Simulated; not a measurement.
# SrMn2P2: parallel and opposed starts, part 2 of 2

Wanted: the moments of SrMn2P2 and the energy of each order that was tried.

Plane-wave spin-polarised DFT; first run at PBE; each input names its own settings.

So far, largest site moment (μB): step 2 (start 1: ferro ++) 1.99; step 3 (order 2, typed as antiferro q=(0,1/2,0) +−−+) 2.20; step 4 (run 3 (antiferro q=(0,0,1/2) +−+−)) 2.02; step 5 (order 4, typed as antiferro +−) 2.55.

## Step 6: Run 5 (antiferro q=(0,0,1/2) +−−+)

Level of this step: PBE; plane-wave spin-polarised DFT, collinear, PAW, self-consistent single point; PAW set soft_1.

This order needs a doubled cell of 10 atoms.

input.yaml

```yaml
crystal:
  lattice:
    - [3.8517263772, 0.0, 0.0]
    - [-1.9258631886, 3.3356928911, 0.0]
    - [0.0, 0.0, 14.251494]
  atoms:
    - { symbol: Sr, position: [0.0, 0.0, 0.0] }
    - { symbol: Sr, position: [0.0, 0.0, 0.5] }
    - { symbol: Mn, position: [0.66666667, 0.33333333, 0.193887], spin: 3.5 }
    - { symbol: Mn, position: [0.66666667, 0.33333333, 0.693887], spin: -3.5 }
    - { symbol: Mn, position: [0.33333333, 0.66666667, 0.306113], spin: -3.5 }
    - { symbol: Mn, position: [0.33333333, 0.66666667, 0.806113], spin: 3.5 }
    - { symbol: P, position: [0.66666667, 0.33333333, 0.3529705] }
    - { symbol: P, position: [0.66666667, 0.33333333, 0.8529705] }
    - { symbol: P, position: [0.33333333, 0.66666667, 0.1470295] }
    - { symbol: P, position: [0.33333333, 0.66666667, 0.6470295] }
magnetization:
  spin_polarized: true
kpoints:
  mp_grid: { grid: [10, 10, 3] }
hamiltonian:
  xc: pbe
  pseudopotentials: { kind: paw, paw: { folder: soft_1 } }
scf:
  occupations: { method: fermi_dirac, width: 0.05 }
  lower_state_search: "off"
checkpoint:
  write: ground.run
  compress: false
  write_wavefunctions: false
  write_every: 100000
```

Run with:

```console
> dft run input.yaml --threads 4 --pin off --max-ram 8192MiB --backend cpu --events-out ev --progress --plain --runs-dir out
```

Numbers of over 12 decimals in the logs are rounded to 6 here.

Output:

```text
[...]
Crystal: 10 atoms, lattice volume = 183.106 Å³
Basis set: ecut = 420 eV, 3587 PW (Γ)
Bands: 69, of which v1, the nominal top of the filled ones, is band 50 counted from 1 (49 counted from 0)
Symmetry: 12 space group operations
[...]
k-points: 36 of 300
[...]
Starting moments: Σ|m| = 14 μB on 4 of 10 sites
[...]
Per-site moments (μB) at R_I (Å): [(-0.00602067, 1.260383), (0.00602067, 1.260383), (2.541121, 0.935211), (-2.541121, 0.935211), (-2.541121, 0.935211), (2.541121, 0.935211), (0.026594, 0.935211), (-0.026594, 0.935211), (-0.026594, 0.935211), (0.026594, 0.935211)]
Free energy (F): -25713.170707 eV
[...]
Internal energy: -25713.105504 eV  (E = F + TS)
E sigma→0 (E₀):  -25713.138106 eV
Entropy (-TS):   -0.065203 eV (-6.520 meV/atom)
Fermi energy:    11.053627 eV
[...]
[key lines of the parts left out:]
SCF converged after 12 iterations
Magnetization: 0.0000 μB (50.0000 up, 50.0000 down)
```

The job ended after 12 s (4 threads of Arm Neoverse V1, shared host; peak memory 0.92 GiB; 47 s of CPU time).

The run ends antiferromagnetic, with moments up to 2.54 μB, 19.0 meV an atom below the first run in free energy.

## Step 7: Order 6, typed as antiferro q=(0,1/2,0) +−+−

This order needs a doubled cell of 10 atoms.

input.yaml, the sections that differ from step 6:

```yaml
crystal:
  lattice:
    - [3.8517263772, 0.0, 0.0]
    - [-3.8517263772, 6.6713857822, 0.0]
    - [0.0, 0.0, 7.125747]
  atoms:
    - { symbol: Sr, position: [0.0, 0.0, 0.0] }
    - { symbol: Sr, position: [0.0, 0.5, 0.0] }
    - { symbol: Mn, position: [0.66666667, 0.166666665, 0.387774], spin: 3.5 }
    - { symbol: Mn, position: [0.66666667, 0.666666665, 0.387774], spin: -3.5 }
    - { symbol: Mn, position: [0.33333333, 0.333333335, 0.612226], spin: 3.5 }
    - { symbol: Mn, position: [0.33333333, 0.833333335, 0.612226], spin: -3.5 }
    - { symbol: P, position: [0.66666667, 0.166666665, 0.705941] }
    - { symbol: P, position: [0.66666667, 0.666666665, 0.705941] }
    - { symbol: P, position: [0.33333333, 0.333333335, 0.294059] }
    - { symbol: P, position: [0.33333333, 0.833333335, 0.294059] }
kpoints:
  mp_grid: { grid: [10, 5, 6] }
# magnetization, hamiltonian, scf, checkpoint: as in step 6
```

Output:

```text
[...]
Crystal: 10 atoms, lattice volume = 183.106 Å³
Basis set: ecut = 420 eV, 3581 PW (Γ)
Bands: 69, of which v1, the nominal top of the filled ones, is band 50 counted from 1 (49 counted from 0)
Symmetry: 4 space group operations
[...]
k-points: 96 of 300
[...]
Starting moments: Σ|m| = 14 μB on 4 of 10 sites
[...]
Free energy (F): -25712.863397 eV
[...]
Internal energy: -25712.793843 eV  (E = F + TS)
E sigma→0 (E₀):  -25712.828620 eV
Entropy (-TS):   -0.069554 eV (-6.955 meV/atom)
Fermi energy:    10.915770 eV
[...]
[key lines of the parts left out:]
SCF converged after 13 iterations
Magnetization: 0.0000 μB (50.0000 up, 50.0000 down)
```

It took 35 s on 4 threads; peak memory 1.5 GiB; 2.2 min of CPU time.

The run ends antiferromagnetic, with moments up to 2.18 μB, 11.8 meV an atom above the first run in free energy.

## Step 8: Ranking

Lowest of the starts tried; no proof of the ground state. Ranking, by row:

| typed order | final state | order kept | energy over the lowest (meV an atom) | energy (meV a magnetic atom) | largest moment (μB) | net moment (μB a cell) | atoms |
| --- | --- | --- | --- | --- | --- | --- | --- |
| antiferro +- | antiferromagnetic | yes | 0 | 0 | 2.55 | 0 | 5 |
| antiferro q=(0,0,1/2) +--+ | antiferromagnetic | yes | 3.223 | 8.057 | 2.541 | 0 | 10 |
| antiferro q=(0,0,1/2) +-+- | antiferromagnetic | yes | 18.93 | 47.34 | 2.018 | 0 | 10 |
| ferro ++ | ferromagnetic | yes | 22.2 | 55.5 | 1.992 | 4.16 | 5 |
| antiferro q=(0,1/2,0) +--+ | antiferromagnetic | yes | 29.62 | 74.06 | 2.2 | 0 | 10 |
| antiferro q=(0,1/2,0) +-+- | antiferromagnetic | yes | 33.95 | 84.89 | 2.18 | 0 | 10 |

## Step 9: Do the couplings give these energies?

Couplings from a run on the lowest state (constrained moments), the nearest shells, then any above a tenth of the largest J:

| pair | distance (Å) | mean J (meV) | range within the shell (meV) |
| --- | --- | --- | --- |
| Mn–Mn | 2.74 | -16.8 | 0 |
| Mn–Mn | 3.85 | -8.29 | 0 |
| Mn–Mn | 4.73 | 5.36 | 0 |
| Mn–Mn | 5.96 | -0.994 | 0 |
| Mn–Mn | 6.10 | -2.01 | 0 |
| Mn–Mn | 6.67 | 0.629 | 0 |
| Mn–Mn | 7.09 | -0.550 | 0 |
| Mn–Mn | 7.13 | -0.848 | 0 |
| Mn–Mn | 9.04 | -1.70 | 0 |

With E = −Σ J e·e over ordered pairs, summed pair by pair out to 11.85 Å, the orders cost (meV a magnetic atom):

| typed order | self-consistent | from the couplings |
| --- | --- | --- |
| antiferro +- | 0.0 | 0.0 |
| antiferro q=(0,0,1/2) +--+ | 8.1 | 7.3 |
| antiferro q=(0,0,1/2) +-+- | 47.3 | 72.3 |
| ferro ++ | 55.5 | 94.6 |
| antiferro q=(0,1/2,0) +--+ | 74.1 | -45.3 |
| antiferro q=(0,1/2,0) +-+- | 84.9 | 17.0 |

## Step 10: Summary of results

```json
{"lowest state found": "antiferromagnetic (typed antiferro +−)", "largest site moment in that state": "2.55 μB", "net moment a cell in that state": "0 μB", "next state": "antiferromagnetic, 8.06 meV a magnetic atom higher"}
```

What this shows: Of the runs that finished, the antiferromagnetic state from the start «antiferro +−» lies lowest, with moments up to 2.55 μB, 8.1 meV a magnetic atom below the next, another antiferromagnetic state. A coupling run on the lowest state with moments reads a negative rotation (-85 meV a cell at q = (0.00, -0.50, -0.50) of its cell, a point of a coarse mesh), so another order, collinear or not, may lie lower; for orders in the ranking the self-consistent energies outweigh this reading. The couplings rank the orders otherwise than the self-consistent runs; why was not tested.

What this leaves open: Only free energies at a smearing of 0.05 eV are compared; with states at the Fermi level the differences shift at zero width. Only 6 distinct end states were reached, which is no proof of the ground state: further patterns and wavevectors are not in the ranking. The cell is a computed entry of a database, at its computed volume; whether it is the phase that this substance takes at low temperature was not checked, so the results belong to this structure alone. The program's own search for lower states was off in the run that this rests on.

[Logs and program files are shortened in this print: banners, set-up blocks, solver, clock and traceback lines can be left out without a mark of their own.]

[Logs are printed without paths, hosts, clocks, repeated set-up lines and the standing remarks that a program may print on its own settings, such as how far it seeks lower states.]

[Hosts, paths, dates, database ids (printed as entryN), source tags and the programs' standing remarks are cut or masked in the printed files.]

[Where a cell is said to come from a database of computed structures, the database is the Materials Project.]
